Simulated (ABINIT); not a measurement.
# GaN (F-43m): G0W0 in ABINIT against the exchange cutoff, part 2 of 2

Aim: move the exchange cutoff of a G0W0 run on GaN (F-43m) over a wide range.

ABINIT 10.8.3; PBE and many-body steps on it, plane waves. Known limits of the many-body steps: not at the basis limit; exchange with frozen shells missing; no spin-orbit coupling.

So far. Step 2 (Screening, 6×6×6 mesh, 114 bands, screening to 261.2 eV): Local fields lower ε∞ by 7 %.

**5. 14.4 Ha**

Level of this step: G0W0 on PBE, plane waves, norm-conserving pseudopotentials (ABINIT).

The self-energy is evaluated for the states that the input lists, and the levels follow from it, in one-shot runs by the linearised quasiparticle equation.

run.abi reads:

```
acell 3*1.0 Angstrom
rprim 
  0.000000000000 2.253500607500 2.253500607500
  2.253500607500 0.000000000000 2.253500607500
  2.253500607500 2.253500607500 0.000000000000
ntypat 2
znucl 31 7
natom 2
typat 1 2
xred 
  0.000000000000 0.000000000000 0.000000000000
  0.750000000000 0.750000000000 0.750000000000
pp_dirpath "pseudos"
pseudos "Ga.upf, N.upf"
ecut 36
ngkpt 6 6 6
nshiftk 1
shiftk 0 0 0
kptopt 1
chksymbreak 0
istwfk *1
occopt 1
irdwfk 1
optdriver 4
nband 114
gwcalctyp 0
ecutsigx 14.4
symsigma 1
nkptgw 1
kptgw 
  0.0000000000 0.0000000000 0.0000000000
bdgw 
  7 13
ecuteps 9.6
irdscr 1
ppmodel 1
indata_prefix "in"
outdata_prefix "out"
tmpdata_prefix "tmp"
```

Launch:

```bash
$ OMP_NUM_THREADS=1 mpirun -n 8 abinit run.abi > log
```

Output:

```text
.Version 10.8.3 of ABINIT. v10.8.2 released Aug 2026.

 Symmetries : space group F-4 3 m (#216); Bravais cF (face-center cubic)
[... echo of the input left out ...]
== DATASET  1 ==================================================================
-   mpi_nproc: 8, omp_nthreads: 1 (-1 if OMP is not activated)

--- !DatasetInfo
iteration_state: {dtset: 1, }
dimensions: {natom: 2, nkpt: 16, mband: 114, nsppol: 1, nspinor: 1, nspden: 1, mpw: 1639, }
cutoff_energies: {ecut:  36.0, pawecutdg:  -1.0, }
[...]
11  15.678 -12.135  -7.154  -4.880   0.833  -0.201 -12.051   0.084  15.762
       12  15.678 -12.135  -7.154  -4.880   0.833  -0.201 -12.051   0.084  15.762
       13  15.678 -12.135  -7.154  -4.880   0.833  -0.201 -12.051   0.084  15.762

== END DATASET(S) ==============================================================
================================================================================

 -outvars: echo values of variables after computation  --------
           etotal      0.0000000000E+00
            nband         114
             nkpt          16
          spgroup         216
 [... the other variables as echoed above ...]

 Calculation completed.
```

Wall time 5.5 s (8 MPI ranks of Arm Neoverse V2, shared host); peak memory 1.2 GiB.

This step gave:

- G0W0 gap on the points computed: 1.946 eV
- starting gap on the mesh: 1.759 eV
- k of the valence top: 0, 0, 0
- k of the conduction bottom: 0, 0, 0
- least direct G0W0 gap on the computed points: 1.946 eV

The gap on the mesh goes from 1.76 eV to 1.95 eV, a correction of +0.19 eV.

**6. 25.2 Ha**

run.abi, as its differences from that of step 5:

```diff
@@ -26,3 +26,3 @@
 gwcalctyp 0
-ecutsigx 14.4
+ecutsigx 25.2
 symsigma 1
```

Output:

```text
.Version 10.8.3 of ABINIT. v10.8.2 released Aug 2026.

 Symmetries : space group F-4 3 m (#216); Bravais cF (face-center cubic)
[... echo of the input left out ...]
== DATASET  1 ==================================================================
-   mpi_nproc: 8, omp_nthreads: 1 (-1 if OMP is not activated)

--- !DatasetInfo
iteration_state: {dtset: 1, }
dimensions: {natom: 2, nkpt: 16, mband: 114, nsppol: 1, nspinor: 1, nspden: 1, mpw: 1639, }
cutoff_energies: {ecut:  36.0, pawecutdg:  -1.0, }
[...]
11  15.678 -12.135  -7.189  -4.880   0.833  -0.201 -12.080   0.055  15.733
       12  15.678 -12.135  -7.189  -4.880   0.833  -0.201 -12.080   0.055  15.733
       13  15.678 -12.135  -7.189  -4.880   0.833  -0.201 -12.080   0.055  15.733

== END DATASET(S) ==============================================================
================================================================================

 -outvars: echo values of variables after computation  --------
           etotal      0.0000000000E+00
            nband         114
             nkpt          16
          spgroup         216
 [... the other variables as echoed above ...]

 Calculation completed.
```

The job ended after 5.6 s (8 MPI ranks; peak memory 1.2 GiB; 44 s of CPU time).

This step gave:

- G0W0 gap on the points computed: 2.073 eV
- starting gap on the mesh: 1.759 eV
- k of the valence top: 0, 0, 0
- k of the conduction bottom: 0, 0, 0
- least direct G0W0 gap on the computed points: 2.073 eV

Against the run before, the gap moves by +0.127 eV.

**7. 36 Ha**

run.abi, as its differences from that of step 6:

```diff
@@ -26,3 +26,3 @@
 gwcalctyp 0
-ecutsigx 25.2
+ecutsigx 36
 symsigma 1
```

Output:

```text
.Version 10.8.3 of ABINIT. v10.8.2 released Aug 2026.

 Symmetries : space group F-4 3 m (#216); Bravais cF (face-center cubic)
[... echo of the input left out ...]
== DATASET  1 ==================================================================
-   mpi_nproc: 8, omp_nthreads: 1 (-1 if OMP is not activated)

--- !DatasetInfo
iteration_state: {dtset: 1, }
dimensions: {natom: 2, nkpt: 16, mband: 114, nsppol: 1, nspinor: 1, nspden: 1, mpw: 1639, }
cutoff_energies: {ecut:  36.0, pawecutdg:  -1.0, }
[...]
11  15.678 -12.135  -7.192  -4.880   0.833  -0.201 -12.082   0.053  15.731
       12  15.678 -12.135  -7.192  -4.880   0.833  -0.201 -12.082   0.053  15.731
       13  15.678 -12.135  -7.192  -4.880   0.833  -0.201 -12.082   0.053  15.731

== END DATASET(S) ==============================================================
================================================================================

 -outvars: echo values of variables after computation  --------
           etotal      0.0000000000E+00
            nband         114
             nkpt          16
          spgroup         216
 [... the other variables as echoed above ...]

 Calculation completed.
```

Run time: 5.7 s. Hardware: 8 MPI ranks; peak memory 1.2 GiB.

This step gave:

| Quantity | Value |
| --- | --- |
| G0W0 gap on the points computed | 2.107 eV |
| starting gap on the mesh | 1.759 eV |
| k of the valence top | 0, 0, 0 |
| k of the conduction bottom | 0, 0, 0 |
| least direct G0W0 gap on the computed points | 2.107 eV |

Against the run before, the gap moves by +0.034 eV.

**8. Side by side**

Times are wall times on 8 MPI ranks of Arm Neoverse V2, shared host, good to a factor of about two. A run's time includes the screening step that it read.

| run | mesh | bands | screening cutoff (eV) | DFT gap (eV) | gap on the mesh (eV) | direct (eV) | ε∞ used | time |
| --- | --- | --- | --- | --- | --- | --- | --- | --- |
| 3.6 Ha | 6×6×6 | 114 | 261.2 | 1.759 | 1.548 | 1.548 | 6.39 | 52 s |
| 7.2 Ha | 6×6×6 | 114 | 261.2 | 1.759 | 1.717 | 1.717 | 6.39 | 53 s |
| 14.4 Ha | 6×6×6 | 114 | 261.2 | 1.759 | 1.946 | 1.946 | 6.39 | 55 s |
| 25.2 Ha | 6×6×6 | 114 | 261.2 | 1.759 | 2.073 | 2.073 | 6.39 | 55 s |
| 36 Ha | 6×6×6 | 114 | 261.2 | 1.759 | 2.107 | 2.107 | 6.39 | 55 s |

**9. Summary of results**

* 3.6 Ha: 1.548 eV
* 7.2 Ha: 1.717 eV
* 14.4 Ha: 1.946 eV
* 25.2 Ha: 2.073 eV
* 36 Ha: 2.107 eV
* known limits: not at the basis limit; exchange with frozen shells missing; no spin-orbit coupling

**Reading.** The setting moved: exchange cutoff. From 3.6 Ha to 36 Ha the gap moves by +0.56 eV. The last step still moves it by +0.034 eV. Bands and screening cutoff are coupled, so a series along one setting does not show full convergence. Below the screening cutoff the correlation part is cut too. Bands and cutoff are finite, so the gap is not at the basis limit. The miss can reach some tenths of an eV and take either sign; the mesh is an error of its own. In the G0W0 runs levels were corrected at 1 k point alone, so a gap called «on the mesh» is the least over those, and an edge elsewhere would be missed. The norm-conserving file of at least one element keeps a d shell over frozen s and p shells of the same row. Exchange with those shells is missing from the self-energy, an error of 0.3 to 0.9 eV in cases checked, whose sign depends on which edge lies on those atoms. The many-body steps are scalar-relativistic: spin-orbit coupling is not in them.

[Paths, hosts, dates, memory and timing lines, banners, echoed tables and standing remarks are left out of the program output.]

[Logs are printed without paths, hosts, clocks, repeated set-up lines and the standing remarks that a program may print on its own settings, such as how far it seeks lower states.]

[Runs of the session that timed out or met a known fault of the program may be left out.]

[Hosts, paths, dates, database ids (printed as entryN), source tags and the programs' standing remarks are cut or masked in the printed files.]

[G0W0 gaps are taken among the corrected bands and points alone; a level outside them can change the order at an edge.]

[Where the unnamed code stands beside ABINIT at settings called matched, ABINIT's density can come from a denser mesh and the files from another edition; pairs whose starting gaps differed by over 0.03 eV were left out, so agreement reads better than it is.]
